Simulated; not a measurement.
# Rb2MnF5: which magnetic order is lowest

Wanted: the moments of Rb2MnF5 and the energy of each order that was tried.

Program: an electronic-structure code. Level of theory: LDA; plane-wave spin-polarised DFT, collinear, default PAW files, self-consistent single point. Results are calculated unless marked as measured.

### 1. Set-up

It takes space group P4/mmm (No. 123, tetragonal). Conventional cell: a = 5.985 Å, b = 5.985 Å, c = 4.164 Å, α = 90.00°, β = 90.00°, γ = 90.00°. Nearest to Rb lie 10 F at 2.98 to 2.99 Å. Mn has 6 F at 1.87 to 2.08 Å nearest. Nearest to F lie 2 Mn at 2.08 Å and 4 Rb at 2.99 Å. Nearest to F lie 1 Mn at 1.87 Å and 4 Rb at 2.98 Å. Farther neighbours and most contacts between anions are not listed.

### 2. Start 1: ferro +

The density is converged from the given moments; the state reached depends on that start.

All moments start parallel, the simplest order.

Contents of input.yaml:

```yaml
crystal:
  lattice:
    - [5.98546436, 0.0, 0.0]
    - [0.0, 5.98546436, 0.0]
    - [0.0, 0.0, 4.16371982]
  atoms:
    - { symbol: Rb, position: [0.0, 0.5, 0.5] }
    - { symbol: Rb, position: [0.5, 0.0, 0.5] }
    - { symbol: Mn, position: [0.0, 0.0, 0.0], spin: 4.5 }
    - { symbol: F, position: [0.0, 0.0, 0.5] }
    - { symbol: F, position: [0.77948169, 0.77948169, 0.0] }
    - { symbol: F, position: [0.22051831, 0.77948169, 0.0] }
    - { symbol: F, position: [0.22051831, 0.22051831, 0.0] }
    - { symbol: F, position: [0.77948169, 0.22051831, 0.0] }
magnetization:
  spin_polarized: true
kpoints:
  mp_grid: { grid: [6, 6, 8] }
hamiltonian:
  xc: lda
scf:
  occupations: { method: fermi_dirac, width: 0.02 }
  lower_state_search: "off"
checkpoint:
  write: ground.run
  compress: false
  write_wavefunctions: false
  write_every: 100000
output:
  write_density: true
  write_potential: true
  elf: true
  volumetric_format: npy
```

Started as:

```console
$ dft run input.yaml --threads 4 --pin off --max-ram 8192MiB --backend cpu --events-out ev --progress --plain --runs-dir out
```

Numbers of over 12 decimals in the logs are rounded to 6 here.

The program printed:

```text
Engine: dft, x86_64-unknown-linux-gnu
Pseudopotentials: kind: paw
Pseudopotential: Rb, paw, valence charge 9, recommended cutoff 420 eV (normal), Rb.paw
Pseudopotential: Mn, paw, valence charge 15, recommended cutoff 420 eV (normal), Mn.paw
Pseudopotential: F, paw, valence charge 7, recommended cutoff 420 eV (normal), F.paw
Functional definition: SPW92
  exchange = slater_x
  correlation = pw_c
Crystal: 8 atoms, lattice volume = 149.169 Å³
Basis set: ecut = 420 eV, 2889 PW (Γ)
Bands: 45, of which v1, the nominal top of the filled ones, is band 34 counted from 1 (33 counted from 0)
Symmetry: 16 space group operations
Space group: P4/mmm (ITA 123), of the structure as read, at distance tolerance 5.3e-5 Å
Magnetic group: BNS 123.339 (UNI 999), of the structure as read, at distance tolerance 5.3e-5 Å
k-points: 50 of 288
Non-local potential: Rb, projectors of the file, l = 0: 3, l = 1: 2, l = 2: 2
Non-local potential: Mn, projectors of the file, l = 0: 3, l = 1: 2, l = 2: 3, l = 3: 1
Non-local potential: F, projectors of the file, l = 0: 2, l = 1: 2, l = 2: 1
PAW form: soft (Blöchl's): semilocal exchange-correlation on the pseudo side does not see the compensation charge
PAW frozen core: Rb, regenerated for the run's functional, and the local potential with it (the file was generated under x = pbe(κ = 0.804, μ = 0.219515), c = pbe(β = 0.066725))
PAW frozen core: Mn, regenerated for the run's functional, and the local potential with it (the file was generated under x = pbe(κ = 0.804, μ = 0.219515), c = pbe(β = 0.066725))
PAW frozen core: F, regenerated for the run's functional, and the local potential with it (the file was generated under x = pbe(κ = 0.804, μ = 0.219515), c = pbe(β = 0.066725))
PAW one-centre angular grid: Rb, 110 points (default); XC on 64 Gauss nodes
PAW one-centre angular grid: Mn, 590 points (default); XC on 64 Gauss nodes
PAW one-centre angular grid: F, 110 points (default); XC on 64 Gauss nodes
Initial density: superposition of atomic densities (chi_scale 0.1, normalization cell, long waves kept (reshape's long-wave potential 0.01 eV rms))
Starting moments: Σ|m| = 4.5 μB on 1 of 8 sites
Initial wavefunctions: pseudopotential atomic-orbital guess
Functional: x = slater, c = lda
SCF iter   1: F=—  HF=-14181.673754 eV  |F-HF|=—  |Δ(HF+E_count)|=         —  Δρ=3.07e-1 (↑1.34e-1 ↓3.07e-1)  dr2=2.68e2  dr2_m=1.65e1  M=0.872 μB ∫|m|=1.048 μB  β_m=0.30  ethr=3.10e-3  ⟨swp⟩=7.8  Hψ=19515  notcnv=0  defer=2
preconditioner: auto → Kerker (q_TF=auto, 2.393 Å⁻¹)  [metal: Δε(μ)=0.004 eV  Ē_g=13.086 eV  σ=0.020 eV  W_gap=0.04  n_scr=38 (ndim 8)  ℏωp=22.8 eV  f_vac=0.142  D(μ)=17.18/eV (n_scr^D=234)]
spin=Collinear: Kerker preconditioning applied to the charge; magnetization (m = ρ↑ − ρ↓) channel mixes plain (no charge-response kernel on spin).
SCF iter   2: F=—  HF=-14164.185824 eV  |F-HF|=—  |Δ(HF+E_count)|=    1.75e1  Δρ=1.03e-1 (↑1.03e-1 ↓4.96e-2)  dr2=2.51e1  dr2_m=1.38e0  M=3.637 μB ∫|m|=3.723 μB  β_m=0.30  ethr=3.10e-3  ⟨swp⟩=5.2  Hψ=14369  notcnv=0  defer=304
SCF iter   3: F=—  HF=-14160.043938 eV  |F-HF|=—  |Δ(HF+E_count)|=    4.14e0  Δρ=4.26e-2 (↑4.26e-2 ↓2.46e-2)  dr2=4.95e0  dr2_m=2.84e-1  M=4.000 μB ∫|m|=4.097 μB  β_m=0.30  ethr=3.10e-3  ⟨swp⟩=3.9  Hψ=10445  notcnv=0  defer=452
SCF iter   4: F=—  HF=-14159.285877 eV  |F-HF|=—  |Δ(HF+E_count)|=   7.58e-1  Δρ=1.82e-2 (↑1.67e-2 ↓1.82e-2)  dr2=1.85e0  dr2_m=5.23e-2  M=4.000 μB ∫|m|=4.112 μB  β_m=0.30  ethr=3.10e-3  ⟨swp⟩=3.8  Hψ=10375  notcnv=0  defer=476
SCF iter   5: F=—  HF=-14158.999591 eV  |F-HF|=—  |Δ(HF+E_count)|=   2.86e-1  Δρ=1.55e-2 (↑1.55e-2 ↓1.38e-2)  dr2=9.45e-1  dr2_m=2.99e-2  M=4.000 μB ∫|m|=4.105 μB  β_m=0.30  ethr=2.72e-3  ⟨swp⟩=2.5  Hψ=6106  notcnv=0  defer=476
Mixer restart at iter 5: flushing history
spin-set hold released at iteration 5 (the charge has settled, or the pull on large starting moments outlasts its swing): the magnetisation degrees of freedom join the quasi-Newton model from the next iteration; the mixer history was flushed
SCF iter   6: F=—  HF=-14158.783476 eV  |F-HF|=—  |Δ(HF+E_count)|=   2.16e-1  Δρ=6.16e-3 (↑5.70e-3 ↓6.16e-3)  dr2=2.63e-1  dr2_m=1.65e-2  M=4.000 μB ∫|m|=4.094 μB  β_m=0.36  ethr=1.39e-3  ⟨swp⟩=2.6  Hψ=8966  notcnv=0  defer=466
SCF iter   7: F=—  HF=-14158.752858 eV  |F-HF|=—  |Δ(HF+E_count)|=   3.06e-2  Δρ=5.02e-3 (↑5.02e-3 ↓4.18e-3)  dr2=1.81e-1  dr2_m=1.38e-2  M=4.000 μB ∫|m|=4.096 μB  β_m=0.68  ethr=3.87e-4  ⟨swp⟩=2.0  Hψ=5062  notcnv=0  defer=463
SCF iter   8: F=—  HF=-14158.713895 eV  |F-HF|=—  |Δ(HF+E_count)|=   3.90e-2  Δρ=3.60e-3 (↑3.60e-3 ↓2.14e-3)  dr2=5.55e-2  dr2_m=2.44e-3  M=4.000 μB ∫|m|=4.082 μB  β_m=0.64  ethr=2.67e-4  ⟨swp⟩=3.2  Hψ=6816  notcnv=0  defer=463
SCF iter   9: F=—  HF=-14158.704856 eV  |F-HF|=—  |Δ(HF+E_count)|=   9.04e-3  Δρ=1.20e-3 (↑1.20e-3 ↓1.17e-3)  dr2=2.36e-2  dr2_m=4.21e-4  M=4.000 μB ∫|m|=4.087 μB  β_m=0.82  ethr=8.17e-5  ⟨swp⟩=2.9  Hψ=7091  notcnv=0  defer=471
[...]
SCF iter  12: F=—  HF=-14158.707543 eV  |F-HF|=—  |Δ(HF+E_count)|=   5.20e-4  Δρ=3.42e-4 (↑3.42e-4 ↓3.34e-4)  dr2=1.28e-3  dr2_m=8.92e-7  M=4.000 μB ∫|m|=4.086 μB  β_m=0.92  ethr=4.08e-6  ⟨swp⟩=2.1  Hψ=6152  notcnv=0  defer=469
SCF iter  13: F=—  HF=-14158.707636 eV  |F-HF|=—  |Δ(HF+E_count)|=   9.28e-5  Δρ=2.08e-4 (↑2.08e-4 ↓1.41e-4)  dr2=2.57e-4  dr2_m=1.48e-5  M=4.000 μB ∫|m|=4.086 μB  β_m=0.96  ethr=1.89e-6  ⟨swp⟩=2.1  Hψ=6093  notcnv=0  defer=469
SCF iter  14: F=—  HF=-14158.707613 eV  |F-HF|=—  |Δ(HF+E_count)|=   2.35e-5  Δρ=1.06e-4 (↑1.06e-4 ↓7.09e-5)  dr2=5.74e-5  dr2_m=1.14e-6  M=4.000 μB ∫|m|=4.085 μB  β_m=0.97  ethr=3.78e-7  ⟨swp⟩=2.0  Hψ=7363  notcnv=0  defer=469
SCF iter  15: F=—  HF=-14158.707618 eV  |F-HF|=—  |Δ(HF+E_count)|=   5.26e-6  Δρ=8.22e-5 (↑8.22e-5 ↓3.82e-5)  dr2=1.75e-5  dr2_m=1.51e-6  M=4.000 μB ∫|m|=4.085 μB  β_m=0.89  ethr=8.44e-8  ⟨swp⟩=2.0  Hψ=7620  notcnv=0  defer=469
SCF iter  16: F=—  HF=-14158.707624 eV  |F-HF|=—  |Δ(HF+E_count)|=   5.69e-6  Δρ=3.26e-5 (↑3.26e-5 ↓2.51e-5)  dr2=4.84e-6  dr2_m=1.54e-7  M=4.000 μB ∫|m|=4.085 μB  β_m=0.94  ethr=2.58e-8  ⟨swp⟩=2.0  Hψ=6815  notcnv=0  defer=469
SCF iter  17: F=—  HF=-14158.707629 eV  |F-HF|=—  |Δ(HF+E_count)|=   5.67e-6  Δρ=1.59e-5 (↑1.59e-5 ↓1.14e-5)  dr2=8.22e-7  dr2_m=5.89e-8  M=4.000 μB ∫|m|=4.085 μB  β_m=0.93  ethr=7.12e-9  ⟨swp⟩=2.2  Hψ=6458  notcnv=0  defer=469
SCF iter  18: F=—  HF=-14158.707631 eV  |F-HF|=—  |Δ(HF+E_count)|=   1.26e-6  Δρ=7.19e-6 (↑7.19e-6 ↓4.51e-6)  dr2=1.45e-7  dr2_m=8.87e-9  M=4.000 μB ∫|m|=4.085 μB  β_m=0.96  ethr=1.21e-9  ⟨swp⟩=2.1  Hψ=6293  notcnv=0  defer=469
iter 19 met the thresholds in force, and the SCF goes on: an eigenvalue changes by 0.98 meV, over its tolerance of 0.50 meV (output.eigenvalues, Limitations)
SCF iter  19: F=-14158.707631 eV  HF=-14158.707631 eV  |F-HF|=1.84e-8  |Δ(HF+E_count)|=   1.17e-7  Δρ=3.14e-6 (↑3.14e-6 ↓2.80e-6)  dr2=5.48e-8  dr2_m=6.95e-10  M=4.000 μB ∫|m|=4.085 μB  β_m=0.92  ethr=1.47e-10  ⟨swp⟩=11.5  Hψ=17501  notcnv=0
SCF iter  20: F=-14158.707631 eV  HF=-14158.707631 eV  |F-HF|=4.04e-10  |Δ(HF+E_count)|=   4.39e-8  Δρ=1.28e-6 (↑1.28e-6 ↓1.00e-6)  dr2=9.22e-9  dr2_m=1.90e-10  M=4.000 μB ∫|m|=4.085 μB  ethr=8.06e-11  ⟨swp⟩=1.3  Hψ=11948  notcnv=0
SCF 1 converged in 20 iterations: F = -14158.707631 eV  dr2 = 9.22e-9
  greatest PAW one-centre occupation: 1.003 electrons in one spin orbital (limit 2), on the Mn atom at site 2 (counted from 0), in its partial waves of l = 1
SCF converged after 20 iterations
an eigenvalue changed by more than its tolerance at an iteration that met the thresholds in force, so the SCF went on 1 time: the last check found none over its tolerance
Magnetization: 4.0000 μB (36.0000 up, 32.0000 down)
Absolute magnetization: 4.0925 μB (∫|ρ↑−ρ↓|, with the PAW one-centre terms)
Spin contamination: 0.0234 ħ² per cell (⟨S²⟩ above its minimum at these occupations)
Per-site moments (μB) at R_I (Å): [(0.000604711, 1.228851), (0.000604711, 1.228851), (3.152165, 0.769984), (0.118203, 0.858767212875), (0.034855, 0.769984), (0.034855, 0.769984), (0.034855, 0.769984), (0.034855, 0.769984)]
Free energy (F): -14158.707631 eV
Harris-Foulkes:  -14158.707631 eV  (|F-HF|=4.04e-10)
Internal energy: -14158.704655 eV  (E = F + TS)
E sigma→0 (E₀):  -14158.706143 eV
Entropy (-TS):   -0.002976 eV (-0.372 meV/atom)
Fermi energy:    4.815683 eV
--- Per-component energies (eV) ---
  E_band       = -765.128097
  E_kinetic    = 1707.429554
  E_local      = -8859.426133  (includes V_loc(G=0)·N_el)
  E_nonlocal   = 982.057337
  E_hartree    = 3517.537279
  E_xc         = -759.024009
  E_vxc        = -920.328672  (∫ρ·V_xc dr)
  E_paw        = -7225.724533  (= ΣΔE_a)
  E_vpaw       = -709.948027  (= ΣTr[D̂ρ^β])
  E_aug_tail   = 0.010088  (compensation charges beyond the density's cutoff)
  E_ewald      = -3523.056969
  E_core_change = 1.492730  (= ΣΔE_core)
  E_smearing   = -0.002976  (= −TS)
  E_closure    = -0.000000  (closes the sum)
  Σ components = -14158.707631   (vs F -14158.707631, Δ=0.00e0)
--- Band table (eV; the first three rows and the last of 100) ---
  k-point 0 ↑: bands = [... 30 lower, 0.3179, 0.6521, 2.3821, 2.3887, 2.3887, 2.8294, 5.0846, 7.0156, ... 7 higher]
  k-point 1 ↑: bands = [... 30 lower, 0.3038, 0.6543, 2.3996, 2.4288, 2.4288, 3.1948, 5.0859, 7.2126, ... 7 higher]
  k-point 2 ↑: bands = [... 30 lower, 0.3158, 0.6605, 2.4423, 2.5272, 2.5272, 3.9119, 5.0893, 7.7085, ... 7 higher]
  k-point 49 ↓: bands = [... 30 lower, 0.5933, 0.5933, 5.6369, 5.8393, 5.8393, 6.9072, 7.8214, 10.5081, ... 7 higher]
```

The job ended after 26 s (4 threads of Intel Xeon Platinum 8488C (Sapphire Rapids), shared host; peak memory 0.87 GiB; 73 s of CPU time).

Site moment by atom:

```tsv
atom	site moment (μB)
Rb1	0.00
Rb2	0.00
Mn3	3.15
F4	0.12
F5	0.03
F6	0.03
F7	0.03
F8	0.03
```

The run ends ferromagnetic, with moments up to 3.15 μB.

Spin density in the ac plane at fractional y = 0.000, with atoms of Rb and Mn and F within 0.2 Å of it.

Values in e/Å³, 6 rows by 16 columns, each cell a mean:
```
3.0 1.2 0.2 0.0 0.0 0.0 0.0 0.0 0.0 0.0 0.0 0.0 0.0 0.1 0.5 2.1
0.1 0.1 0.0 0.0 0.0 0.0 0.0 0.0 0.0 0.0 0.0 0.0 0.0 0.0 0.0 0.1
0.2 0.1 0.0 0.0 0.0 0.0 0.0 0.0 0.0 0.0 0.0 0.0 0.0 0.0 0.0 0.1
0.2 0.0 0.0 0.0 0.0 0.0 0.0 0.0 0.0 0.0 0.0 0.0 0.0 0.0 0.0 0.1
0.3 0.2 0.1 0.0 0.0 0.0 0.0 0.0 0.0 0.0 0.0 0.0 0.0 0.0 0.1 0.2
4.8 1.8 0.3 0.0 0.0 0.0 0.0 0.0 0.0 0.0 0.0 0.0 0.0 0.1 0.7 3.2
```
Columns run along a (6.0 Å), rows up along c (4.2 Å). Atoms in or near the plane, at fractional coordinates: Rb at (0.50, 0.50), Mn at (0.00, 0.00), F at (0.00, 0.50).

Valence density in the ac plane at fractional y = 0.000, with atoms of Rb and Mn and F within 0.2 Å of it. It is the smooth field of the valence electrons, not physical close to the nuclei.

Ten steps, logarithmic in the rise over the least value, from '0' (0 e/Å³) to '9' (24 e/Å³), each cell a mean:
```
97310000000000258
54100000000000124
21100011221000012
43100123443100024
76200134444200147
86310134444310147
64200134444200135
32100012332100012
32100001110000013
76210000000000147
98410000000001269
```
Columns run along a (6.0 Å), rows up along c (4.2 Å). Atoms in or near the plane, at fractional coordinates: Rb at (0.50, 0.50), Mn at (0.00, 0.00), F at (0.00, 0.50).

ELF in the ac plane at fractional y = 0.000, with atoms of Rb and Mn and F within 0.2 Å of it. It is the smooth field of the valence electrons, not physical close to the nuclei.

Ten even steps from '_' (0.01) to '@' (0.87), each cell a mean:
```
@@##--______________________..==%%
==--..________..--::__________::==
::....______--##@@%%**::______..::
##**==..__--%%@@@@@@@@**..__::++##
##%%##::__**@@%%--++@@@@--__==%%%%
**%%%%::__**@@##..--@@@@--__++%%##
%%%%**..__++@@@@##%%@@%%::__--##%%
==--::____..**@@@@@@%%==____..::==
::..________..==****--________..::
##++::______________________..--**
@@%%--______________________..++@@
```
Columns run along a (6.0 Å), rows up along c (4.2 Å). Atoms in or near the plane, at fractional coordinates: Rb at (0.50, 0.50), Mn at (0.00, 0.00), F at (0.00, 0.50).

### 3. Order 2, typed as antiferro q=(0,1/2,1/2) +−

Wavevectors q are in fractions of the reciprocal vectors of the first cell as typed.

Now an order with opposed moments, at the same cutoff and smearing.

The cell is doubled to 16 atoms to hold this order.

Contents of input.yaml:

```yaml
crystal:
  lattice:
    - [5.98546436, 0.0, 0.0]
    - [0.0, 11.97092872, 0.0]
    - [0.0, 5.98546436, 4.16371982]
  atoms:
    - { symbol: Rb, position: [0.0, 0.0, 0.5] }
    - { symbol: Rb, position: [0.0, 0.5, 0.5] }
    - { symbol: Rb, position: [0.5, 0.75, 0.5] }
    - { symbol: Rb, position: [0.5, 0.25, 0.5] }
    - { symbol: Mn, position: [0.0, 0.0, 0.0], spin: 4.5 }
    - { symbol: Mn, position: [0.0, 0.5, 0.0], spin: -4.5 }
    - { symbol: F, position: [0.0, 0.75, 0.5] }
    - { symbol: F, position: [0.0, 0.25, 0.5] }
    - { symbol: F, position: [0.77948169, 0.389740845, 0.0] }
    - { symbol: F, position: [0.77948169, 0.889740845, 0.0] }
    - { symbol: F, position: [0.22051831, 0.389740845, 0.0] }
    - { symbol: F, position: [0.22051831, 0.889740845, 0.0] }
    - { symbol: F, position: [0.22051831, 0.110259155, 0.0] }
    - { symbol: F, position: [0.22051831, 0.610259155, 0.0] }
    - { symbol: F, position: [0.77948169, 0.110259155, 0.0] }
    - { symbol: F, position: [0.77948169, 0.610259155, 0.0] }
magnetization:
  spin_polarized: true
kpoints:
  mp_grid: { grid: [5, 7, 7] }
hamiltonian:
  xc: lda
scf:
  occupations: { method: fermi_dirac, width: 0.02 }
  lower_state_search: "off"
checkpoint:
  write: ground.run
  compress: false
  write_wavefunctions: false
  write_every: 100000
```

The program printed:

```text
[...]
Crystal: 16 atoms, lattice volume = 298.337 Å³
Basis set: ecut = 420 eV, 5817 PW (Γ)
Bands: 89, of which v1, the nominal top of the filled ones, is band 68 counted from 1 (67 counted from 0)
Symmetry: 8 space group operations
[...]
k-points: 48 of 245
[...]
Starting moments: Σ|m| = 9 μB on 2 of 16 sites
Starting magnetic order: antiferromagnet; a translation exchanges its spin sublattices: spin-degenerate at every k-point
[...]
the translation (0, 0.5, 0) carries every atom to within crystal.symmetry.tolerance of an atom of its element with the starting moment reversed, but both spin channels are solved: the dense FFT box has an odd point count along it
SCF iter   1: F=—  HF=-28363.470354 eV  |F-HF|=—  |Δ(HF+E_count)|=         —  Δρ=2.36e-1 (↑2.36e-1 ↓2.36e-1)  dr2=5.37e2  dr2_m=3.19e1  M=0.000 μB ∫|m|=1.861 μB  β_m=0.30  ethr=3.10e-3  ⟨swp⟩=6.2  Hψ=34344  notcnv=0  defer=431
[...]
SCF iter  19: F=-28317.599569 eV  HF=-28317.599569 eV  |F-HF|=9.68e-8  |Δ(HF+E_count)|=   3.47e-7  Δρ=1.23e-6 (↑1.23e-6 ↓1.18e-6)  dr2=4.46e-8  dr2_m=2.83e-10  M=0.000 μB ∫|m|=7.835 μB  ethr=7.35e-11  ⟨swp⟩=12.9  Hψ=40874  notcnv=0
SCF 1 converged in 19 iterations: F = -28317.599569 eV  dr2 = 4.46e-8
[...]
SCF converged after 19 iterations
Magnetization: 0.0000 μB (68.0000 up, 68.0000 down)
Absolute magnetization: 7.8535 μB (∫|ρ↑−ρ↓|, with the PAW one-centre terms)
[...]
Per-site moments (μB) at R_I (Å): [(1.5621946331211821e-9, 1.228851), (1.5621941037837706e-9, 1.228851), (2.0336490157830536e-9, 1.228851), (2.0336488631200746e-9, 1.228851), (3.095714, 0.769984), (-3.095714, 0.769984), (7.662219853975229e-8, 0.858767212875), (7.662219857685558e-8, 0.858767212875), (-0.031311, 0.769984), (0.031311, 0.769984), (-0.031311, 0.769984), (0.031311, 0.769984), (0.031311, 0.769984), (-0.031311, 0.769984), (0.031311, 0.769984), (-0.031311, 0.769984)]
Free energy (F): -28317.599569 eV
[...]
Internal energy: -28317.599569 eV  (E = F + TS)
E sigma→0 (E₀):  -28317.599569 eV
Fermi energy:    4.503220 eV
[...]
```

The job ended after 51 s (4 threads; peak memory 2.1 GiB; 3.3 min of CPU time).

Site moment by atom:

```tsv
atom	site moment (μB)
Rb1	0.00
Rb2	0.00
Rb3	0.00
Rb4	0.00
Mn5	3.10
Mn6	-3.10
F7	0.00
F8	0.00
F9	-0.03
F10	0.03
F11	-0.03
F12	0.03
F13	0.03
F14	-0.03
F15	0.03
F16	-0.03
```

The run ends antiferromagnetic, with moments up to 3.10 μB, 11.5 meV an atom below the first run in free energy.

### 4. Order 3, typed as antiferro q=(0,1/2,0) +−

A self-consistent run from these starting moments shows which magnetic state they lead to.

The cell is doubled to 16 atoms to hold this order.

This run holds the same structure in another cell (c 7.291 → 4.164 Å, α 34.8 → 90.0°).

input.yaml, as its differences from that of step 3:

```diff
@@ -4,12 +4,12 @@
     - [0.0, 11.97092872, 0.0]
-    - [0.0, 5.98546436, 4.16371982]
+    - [0.0, 0.0, 4.16371982]
   atoms:
-    - { symbol: Rb, position: [0.0, 0.0, 0.5] }
-    - { symbol: Rb, position: [0.0, 0.5, 0.5] }
-    - { symbol: Rb, position: [0.5, 0.75, 0.5] }
-    - { symbol: Rb, position: [0.5, 0.25, 0.5] }
+    - { symbol: Rb, position: [0.0, 0.25, 0.5] }
+    - { symbol: Rb, position: [0.0, 0.75, 0.5] }
+    - { symbol: Rb, position: [0.5, 0.0, 0.5] }
+    - { symbol: Rb, position: [0.5, 0.5, 0.5] }
     - { symbol: Mn, position: [0.0, 0.0, 0.0], spin: 4.5 }
     - { symbol: Mn, position: [0.0, 0.5, 0.0], spin: -4.5 }
-    - { symbol: F, position: [0.0, 0.75, 0.5] }
-    - { symbol: F, position: [0.0, 0.25, 0.5] }
+    - { symbol: F, position: [0.0, 0.0, 0.5] }
+    - { symbol: F, position: [0.0, 0.5, 0.5] }
     - { symbol: F, position: [0.77948169, 0.389740845, 0.0] }
@@ -25,3 +25,3 @@
 kpoints:
-  mp_grid: { grid: [5, 7, 7] }
+  mp_grid: { grid: [6, 3, 8] }
 hamiltonian:
```

The program printed:

```text
[...]
Crystal: 16 atoms, lattice volume = 298.337 Å³
Basis set: ecut = 420 eV, 5813 PW (Γ)
Bands: 89, of which v1, the nominal top of the filled ones, is band 68 counted from 1 (67 counted from 0)
Symmetry: 8 space group operations
[...]
k-points: 40 of 144
[...]
Starting moments: Σ|m| = 9 μB on 2 of 16 sites
[...]
Free energy (F): -28317.412516 eV
[...]
Internal energy: -28317.407085 eV  (E = F + TS)
E sigma→0 (E₀):  -28317.409800 eV
Entropy (-TS):   -0.005432 eV (-0.339 meV/atom)
Fermi energy:    4.846217 eV
[...]
[key lines of the parts left out:]
SCF converged after 19 iterations
Magnetization: 0.0000 μB (68.0000 up, 68.0000 down)
```

The job ended after 52 s (4 threads; peak memory 1.9 GiB).

Site moment by atom:

```tsv
atom	site moment (μB)
Rb1	0.00
Rb2	0.00
Rb3	0.00
Rb4	0.00
Mn5	3.15
Mn6	-3.15
F7	0.12
F8	-0.12
F9	-0.03
F10	0.03
F11	-0.03
F12	0.03
F13	0.03
F14	-0.03
F15	0.03
F16	-0.03
```

The run ends antiferromagnetic, with moments up to 3.15 μB, 0.172 meV an atom above the first run in free energy.

(Continued in part 2 of 2.)

[Logs and program files are shortened in this print: banners, set-up blocks, solver, clock and traceback lines can be left out without a mark of their own.]

[Logs are printed without paths, hosts, clocks, repeated set-up lines and the standing remarks that a program may print on its own settings, such as how far it seeks lower states.]

[Hosts, paths, dates, database ids (printed as entryN), source tags and the programs' standing remarks are cut or masked in the printed files.]

[Where a cell is said to come from a database of computed structures, the database is the Materials Project.]
